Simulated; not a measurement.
# AlH3 (R-3c): the dielectric response by several routes

How strongly does AlH3 (R-3c) screen? Routes: perturbation theory and the RPA step of G0W0.

Method: linear response on PBE, plane waves, PAW.

## 1. Set-up

It takes space group R-3c (No. 167, trigonal). Conventional cell: a = 4.449 Å, b = 4.449 Å, c = 11.804 Å, α = 90.00°, β = 90.00°, γ = 120.00°. Nearest to Al lie 6 H at 1.72 Å. H has 2 Al at 1.72 Å nearest. Farther neighbours are not listed.

The cell and positions come from the Crystallography Open Database and are kept as given unless a step says otherwise. The default PAW set here is soft_2. Its files were made with PBE.

## 2. Response to a homogeneous field

ε∞ sets how strongly the crystal screens. Perturbation theory gives it with local fields and without a sum over empty bands.

This step: dielectric response by perturbation theory, PBE, plane waves, PAW.

Contents of input.yaml:

```yaml
crystal:
  lattice:
    - [2.22465, 1.2844022764, 3.9345666667]
    - [-2.22465, 1.2844022764, 3.9345666667]
    - [0.0, -2.5688045527, 3.9345666667]
  atoms:
    - { symbol: Al, position: [0.0, 0.0, 0.0] }
    - { symbol: Al, position: [0.5, 0.5, 0.5] }
    - { symbol: H, position: [0.878, 0.622, 0.25] }
    - { symbol: H, position: [0.25, 0.878, 0.622] }
    - { symbol: H, position: [0.622, 0.25, 0.878] }
    - { symbol: H, position: [0.122, 0.378, 0.75] }
    - { symbol: H, position: [0.75, 0.122, 0.378] }
    - { symbol: H, position: [0.378, 0.75, 0.122] }
kpoints:
  mp_grid: { grid: [6, 6, 6] }
hamiltonian:
  xc: pbe
scf:
  occupations: { method: fixed }
dielectric: {}
```

The run is started by

```
> dft run input.yaml --threads 3 --pin off --max-ram 64512MiB --backend cuda --events-out ev --progress --plain --runs-dir out --devices 1 --max-vram 24GiB  # rebuilt from the run's record
```

Numbers of over 12 decimals in the logs are rounded to 6 here.

Log:

```text
GPUs: using 1 of 1 available (devices: 1).
Engine: dft, x86_64-unknown-linux-gnu
Pseudopotentials: kind: paw
Pseudopotential: Al, paw, valence charge 3, recommended cutoff 420 eV (normal), Al.paw
Pseudopotential: H, paw, valence charge 1, recommended cutoff 420 eV (normal), H.paw
Functional definition: PBE
  parameter kappa = 0.804
  parameter beta = 0.066725
  exchange = pbe_x(kappa = kappa, mu = beta*pi^2/3)
  correlation = pbe_c(beta = beta)
device memory: the entry about to start is reckoned to put 1.6 GiB on a device that reports 66.3 GiB free (of which the cap on the GPU budget leaves the run 24.0 GiB)
GPU FFT provider: cuFFT
GPU libraries: cuBLAS 13.8.1, cuFFT 12.4.0, cuSOLVER 12.3.2
Crystal: 8 atoms, lattice volume = 67.454 Å³
Basis set: ecut = 420 eV, 1309 PW (Γ), exchange–correlation on 64×64×64 points (8 copies of the dense FFT grid, shifted against one another)
Bands: 14, of which v1, the nominal top of the filled ones, is band 6 counted from 1 (5 counted from 0)
Symmetry: 12 space group operations
k-points: 68 of 216 (irreducible under 2 space group operations, time reversal used)
Non-local potential: Al, projectors of the file, l = 0: 2, l = 1: 2, l = 2: 1
Non-local potential: H, projectors of the file, l = 0: 2, l = 1: 1
PAW form: soft (Blöchl's): semilocal exchange-correlation on the pseudo side does not see the compensation charge
PAW one-centre angular grid: Al, 110 points (default); XC on 64 Gauss nodes
PAW one-centre angular grid: H, 110 points (default); XC on 64 Gauss nodes
Initial density: superposition of atomic densities (neutral atoms: chi_scale 0, normalization atom), corrected by the library's trained network
Initial wavefunctions: pseudopotential atomic-orbital guess
GPU buffer pool allocated for 32768 grid points (all kernels)
GPU transforms: local potential and band sums: pruned to the plane-wave sphere, on 32×32×32
Functional: x = pbe(κ = 0.804, μ = 0.219515), c = pbe(β = 0.066725)
SCF iter   1: F=—  HF=-1170.256150 eV  |F-HF|=—  |Δ(HF+E_count)|=         —  Δρ=6.59e-4  dr2=1.15e-4  ethr=1.77e-3  ⟨swp⟩=4.5  Hψ=4979  notcnv=0  defer=340
preconditioner: auto → none  [insulator: Δε(μ)=2.309 eV  Ē_g=11.347 eV  n_scr=14 (ndim 8)  ℏωp=15.7 eV  f_vac=0.000  ε∞_Penn≈2.9]
SCF iter   2: F=—  HF=-1170.256973 eV  |F-HF|=—  |Δ(HF+E_count)|=   8.23e-4  Δρ=3.43e-4  dr2=2.60e-5  ethr=9.62e-7  ⟨swp⟩=2.2  Hψ=2034  notcnv=0  defer=407
SCF iter   3: F=—  HF=-1170.257190 eV  |F-HF|=—  |Δ(HF+E_count)|=   2.17e-4  Δρ=4.47e-5  dr2=7.89e-7  ethr=2.17e-7  ⟨swp⟩=2.0  Hψ=1263  notcnv=0  defer=402
SCF iter   4: F=—  HF=-1170.257201 eV  |F-HF|=—  |Δ(HF+E_count)|=   1.08e-5  Δρ=1.37e-5  dr2=8.63e-8  ethr=6.57e-9  ⟨swp⟩=2.6  Hψ=1098  notcnv=0  defer=228
SCF iter   5: F=—  HF=-1170.257201 eV  |F-HF|=—  |Δ(HF+E_count)|=   6.29e-8  Δρ=1.52e-6  dr2=7.97e-10  ethr=7.19e-10  ⟨swp⟩=2.2  Hψ=1124  notcnv=0  defer=228
SCF iter   6: F=-1170.257201 eV  HF=-1170.257201 eV  |F-HF|=3.18e-12  |Δ(HF+E_count)|=   1.30e-9  Δρ=7.46e-8  dr2=1.90e-12  ethr=1.00e-12  ⟨swp⟩=7.6  Hψ=5266  notcnv=0
SCF 1 converged in 6 iterations: F = -1170.257201 eV  dr2 = 1.90e-12
  greatest PAW one-centre occupation: 0.386 electrons in one spin orbital (limit 2), on the Al atom at site 1 (counted from 0), in its partial waves of l = 0
the response reads at least the filled bands of the reference SCF and the lowest empty band at each k-point, and that SCF's band table does not vouch for those bands. The notice of the band table in this run's record says why
device memory: the entry about to start is reckoned to put 0.3 GiB on a device that reports 66.3 GiB free (of which the cap on the GPU budget leaves the run 24.0 GiB)
NSCF: frozen V_eff on 1 k-points
device memory: the entry about to start is reckoned to put 0.3 GiB on a device that reports 66.3 GiB free (of which the cap on the GPU budget leaves the run 24.0 GiB)
NSCF: frozen V_eff on 1 k-points
device memory: the entry about to start is reckoned to put 0.3 GiB on a device that reports 66.3 GiB free (of which the cap on the GPU budget leaves the run 24.0 GiB)
NSCF: frozen V_eff on 1 k-points
device memory: the entry about to start is reckoned to put 0.3 GiB on a device that reports 66.3 GiB free (of which the cap on the GPU budget leaves the run 24.0 GiB)
NSCF: frozen V_eff on 1 k-points
device memory: the entry about to start is reckoned to put 0.3 GiB on a device that reports 66.3 GiB free (of which the cap on the GPU budget leaves the run 24.0 GiB)
NSCF: frozen V_eff on 1 k-points
device memory: the entry about to start is reckoned to put 0.1 GiB on a device that reports 66.3 GiB free (of which the cap on the GPU budget leaves the run 24.0 GiB)
device memory: the entry about to start is reckoned to put 0.9 GiB on a device that reports 66.3 GiB free (of which the cap on the GPU budget leaves the run 24.0 GiB)
DFPT response loops at Γ: preconditioner auto → none (the input reference at scf.mixing.eps_inf says where Resta's filter doesn't serve); β = 0.50; Broyden in place of MSR1
── the response to a field inside a basis, on 6×6×6 k-points: an SCF that follows is theirs, and a resumed run solves both again ──
device memory: the entry about to start is reckoned to put 0.2 GiB on a device that reports 66.2 GiB free (of which the cap on the GPU budget leaves the run 24.0 GiB)
GPU FFT provider: cuFFT
GPU libraries: cuBLAS 13.8.1, cuFFT 12.4.0, cuSOLVER 12.3.2
Bands: 7, of which v1, the nominal top of the filled ones, is band 6 counted from 1 (5 counted from 0)
k-points: 28 of 216
Initial density: handed on by an earlier stage of this run
Initial wavefunctions: pseudopotential atomic-orbital guess (no wavefunctions were taken with the density)
GPU buffer pool allocated for 32768 grid points (all kernels)
GPU transforms: band sums: pruned to the plane-wave sphere, on 32×32×32
Eigensolver: Dense (28 Hₖ)
SCF iter   1: F=—  HF=-1170.257855 eV  |F-HF|=—  |Δ(HF+E_count)|=         —  Δρ=3.19e-4  dr2=1.30e-5  ethr=1.00e-1
preconditioner: auto → none  [insulator: Δε(μ)=2.571 eV  Ē_g=7.957 eV  n_scr=14 (ndim 8)  ℏωp=15.7 eV  f_vac=0.000  ε∞_Penn≈4.9]
SCF iter   2: F=—  HF=-1170.257870 eV  |F-HF|=—  |Δ(HF+E_count)|=   1.44e-5  Δρ=1.57e-4  dr2=2.95e-6  ethr=1.08e-7
SCF iter   3: F=-1170.257875 eV  HF=-1170.257875 eV  |F-HF|=2.86e-8  |Δ(HF+E_count)|=   5.80e-6  Δρ=9.36e-6  dr2=1.78e-8  ethr=2.46e-8
SCF 1 converged in 3 iterations: F = -1170.257875 eV  dr2 = 1.78e-8
device memory: the entry about to start is reckoned to put 0.1 GiB on a device that reports 66.1 GiB free (of which the cap on the GPU budget leaves the run 24.0 GiB)
device memory: the entry about to start is reckoned to put 1.3 GiB on a device that reports 66.1 GiB free (of which the cap on the GPU budget leaves the run 23.9 GiB)
DFPT response loops at Γ: mixed as the last ones told, above
SCF converged after 6 iterations
Free energy (F): -1170.257201 eV
Harris-Foulkes:  -1170.257201 eV  (|F-HF|=3.18e-12)
Internal energy: -1170.257201 eV  (E = F + TS)
E sigma→0 (E₀):  -1170.257201 eV
Fermi energy:    1.079597 eV
--- Per-component energies (eV) ---
  E_band       = -24.808372
  E_kinetic    = 133.343384
  E_local      = -94.378820  (includes V_loc(G=0)·N_el)
  E_nonlocal   = 28.374198
  E_hartree    = 24.364524
  E_xc         = -134.927568
  E_vxc        = -129.579410  (∫ρ·V_xc dr)
  E_paw        = -937.865401  (= ΣΔE_a)
  E_vpaw       = -11.289008  (= ΣTr[D̂ρ^β])
  E_aug_tail   = -0.007769  (compensation charges beyond the density's cutoff)
  E_ewald      = -189.159750
  E_smearing   = -0.000000  (= −TS)
  E_closure    = 0.000000  (closes the sum)
  Σ components = -1170.257201   (vs F -1170.257201, Δ=0.00e0)
--- Band table (eV; the first three rows and the last of 68) ---
  k-point 0: bands = [... 2 lower, -0.6712, -0.6712, 1.0112, 1.0112, 3.3854, 7.0943, 7.0976, 7.0976, ... 4 higher]
  k-point 1: bands = [... 2 lower, -1.1292, -0.7230, 0.6770, 0.8302, 4.0145, 6.6776, 6.9376, 7.4292, ... 4 higher]
  k-point 2: bands = [... 2 lower, -0.8996, -0.7399, 0.0430, 0.2971, 4.7118, 5.7827, 7.5775, 8.0662, ... 4 higher]
  k-point 67: bands = [... 2 lower, -0.1577, -0.1577, -0.1577, -0.1577, 6.0160, 6.0160, 9.5341, 9.5341, ... 4 higher]
--- Dielectric response (ions clamped): 3 representative field directions + reference, inside a basis on a mesh of 216 k-points (Σ response iterations 12) ---
  ε∞ (high-frequency dielectric tensor):
        4.407683     0.000000     0.000000
        0.000000     4.407683     0.000000
        0.000000     0.000000     4.602622
  Born effective charges Z* (e; rows j = field, columns β = displacement):
    site 0:
         2.63470    0.48771   -0.00000
        -0.48771    2.63470    0.00000
         0.00000    0.00000    2.82394
    site 1:
         2.63470   -0.48771    0.00000
         0.48771    2.63470    0.00000
        -0.00000    0.00000    2.82394
    site 2:
        -0.63638    0.00000    0.00000
        -0.00000   -1.12009   -0.40674
         0.00000   -0.40073   -0.94131
    site 3:
        -0.99916   -0.20946    0.35225
        -0.20946   -0.75731    0.20337
         0.34704    0.20036   -0.94131
    site 4:
        -0.99916    0.20946   -0.35225
         0.20946   -0.75731    0.20337
        -0.34704    0.20036   -0.94131
    site 5:
        -0.63638    0.00000    0.00000
         0.00000   -1.12009   -0.40674
         0.00000   -0.40073   -0.94131
    site 6:
        -0.99916   -0.20946    0.35225
        -0.20946   -0.75731    0.20337
         0.34704    0.20036   -0.94131
    site 7:
        -0.99916    0.20946   -0.35225
         0.20946   -0.75731    0.20337
        -0.34704    0.20036   -0.94131
  Z* charge neutrality: 1.889e-3 e pre-enforcement
  solved inside a basis spanned on kpoints, on 6×6×6 k-points, its susceptibility summed on 10×10×10: ε∞ is read to err by 1.2e-2, Z* by 1.2e-2 e (field_mesh: kpoints solves on kpoints); Z* is corrected for what the basis lacks
```

Wall time 5.9 s (1 × NVIDIA H100 80GB HBM3 (shared by 3 runs) with 3 threads of AMD EPYC 7R13 (Zen 3), shared host); peak memory 1.2 GiB; 11 s of CPU time.

In the SCF lines HF is the Harris–Foulkes energy and dr2 the Hartree energy of the density residual, in eV; the loop may stop once dr2 is under the threshold and the program's other checks hold. Hψ counts applications of the Hamiltonian.

Numbers from this step:

```yaml
stated_error_of_eps_infinity: 0.012
```

One over ε∞ averages 0.22, near the quarter of exact exchange in PBE0.

High-frequency dielectric tensor:

```
4.41 0.00 0.00
0.00 4.41 0.00
0.00 0.00 4.60
```

Born effective charge (e), principal values of the symmetric part by kind of site:

```
atom  atoms with these values    low  middle   high   mean
 Al1                        2   2.63    2.63   2.82   2.70
  H3                        6  -1.44   -0.64  -0.62  -0.90
```

In full for Al1:

```
 2.63  0.49  0.00
-0.49  2.63  0.00
 0.00  0.00  2.82
```

## 3. RPA screening from the G0W0 run

G0W0 replaces the xc potential by the self-energy, built once from these orbitals. Only a window of levels is corrected, while the sums run over the empty bands that the input names.

This step: G0W0 on PBE, plane waves, PAW.

input.yaml, as its differences from that of step 2:

```diff
@@ -15,3 +15,3 @@
 kpoints:
-  mp_grid: { grid: [6, 6, 6] }
+  mp_grid: { grid: [4, 4, 4] }
 hamiltonian:
@@ -20,2 +20,7 @@
   occupations: { method: fixed }
-dielectric: {}
+gw:
+  n_empty_bands: 433
+  ecut_chi: 200.0
+  qp_bands: [v2, c2]
+  qp_kpoints: band_edges
+  screening: { model: contour_deformation }
```

Log:

```text
GPUs: using 1 of 1 available (devices: 1).
[...]
GPU FFT provider: cuFFT
GPU libraries: cuBLAS 13.8.1, cuFFT 12.4.0, cuSOLVER 12.3.2
Crystal: 8 atoms, lattice volume = 67.454 Å³
Basis set: ecut = 420 eV, 1309 PW (Γ)
Bands: 14, of which v1, the nominal top of the filled ones, is band 6 counted from 1 (5 counted from 0)
[... 1 set-up line as in the run before ...]
[...]
k-points: 13 of 64
[...]
1     8      6.2266    -5.6891    -4.0517   -10.3318  0.8031     6.8214     6.8176  root
[...]
12     5     -0.1575   -16.1161     2.4593   -12.2169  0.7624    -1.6297    -1.5974  root
    12     6     -0.1575   -16.1161     2.4593   -12.2169  0.7624    -1.6297    -1.5974  root
    12     7      6.0159    -5.9774    -4.0585   -10.6609  0.8039     6.6451     6.6409  root
    12     8      6.0159    -5.9774    -4.0585   -10.6609  0.8039     6.6451     6.6409  root
[key lines of the parts left out:]
SCF converged after 6 iterations
Free energy (F): -1170.256043 eV
Fermi energy:    1.080463 eV
```

Wall time 14 s (1 × NVIDIA H100 80GB HBM3 (shared by 3 runs) with 3 threads); peak memory 1.6 GiB; 20 s of CPU time.

This step gave:

```yaml
bands_summed: 439
rpa_eps_infinity_on_this_mesh_eigenvalues: 4.088, 4.088, 4.293
plane_waves_in_the_screening_matrix: 429
g0w0_gap_on_the_mesh: 4.449 eV
k_of_the_valence_top: 0, -0.5, -0.5
k_of_the_conduction_bottom: 0, 0, 0
starting_gap_on_the_mesh: 2.305 eV
least_direct_g0w0_gap_on_the_computed_points: 4.546 eV
```

The gap on the mesh goes from 2.30 eV to 4.45 eV, a correction of +2.14 eV, though a band edge has moved to another state.

Mean over the mesh in bins of 0.25 1/Å. Table of static inverse dielectric function, diagonal by length of q+G:

```csv
length of q+G (Å⁻¹),"static inverse dielectric function, diagonal"
0.45,0.288
0.78,0.362
1.24,0.482
1.50,0.547
1.77,0.609
2.01,0.659
2.50,0.748
2.75,0.788
3.00,0.825
3.50,0.888
3.74,0.911
4.00,0.930
4.25,0.944
4.75,0.964
5.01,0.971
5.25,0.976
5.75,0.984
6.01,0.987
6.25,0.989
6.50,0.991
7.00,0.995
7.18,0.996
```

## 4. The values together

Times are wall times on 1 × NVIDIA H100 80GB HBM3 (shared by 3 runs) with 3 threads of AMD EPYC 7R13 (Zen 3), shared host, good to a factor of about two.

```
                                          method                            mesh  ε∞, low  middle  high  mean   time
perturbation theory (local fields and xc kernel)  6×6×6 (response on 216 points)     4.41    4.41  4.60  4.47  5.9 s
           RPA with local fields, on the GW mesh                           4×4×4     4.09    4.09  4.29  4.16   14 s
```

## 5. What came out

| Property | Result |
| --- | --- |
| perturbation theory (local fields and xc kernel) | 4.41, 4.41, 4.60 |
| RPA with local fields, on the GW mesh | 4.09, 4.09, 4.29 |

In words: Mean Born effective charge: Al1 2.70, H3 -0.90 e. The RPA values on the 4×4×4 mesh average 0.93 times those of perturbation theory (means 4.16 and 4.47). Without the xc kernel RPA should lie a little lower, as the mean does. PBE usually puts the gap too low, which tends to raise ε∞. Ions are clamped, so the lattice part of the static constant is not in these numbers.

[Paths, hosts, dates, memory and timing lines, banners, echoed tables and standing remarks are left out of the program output.]

[Logs are printed without paths, hosts, clocks, repeated set-up lines and the standing remarks that a program may print on its own settings, such as how far it seeks lower states.]

[Runs of the session that timed out or met a known fault of the program may be left out.]

[Cells called generated may have been cut or substituted from an entry of the Crystallography Open Database or the Materials Project.]

[Hosts, paths, dates, database ids (printed as entryN), source tags and the programs' standing remarks are cut or masked in the printed files.]
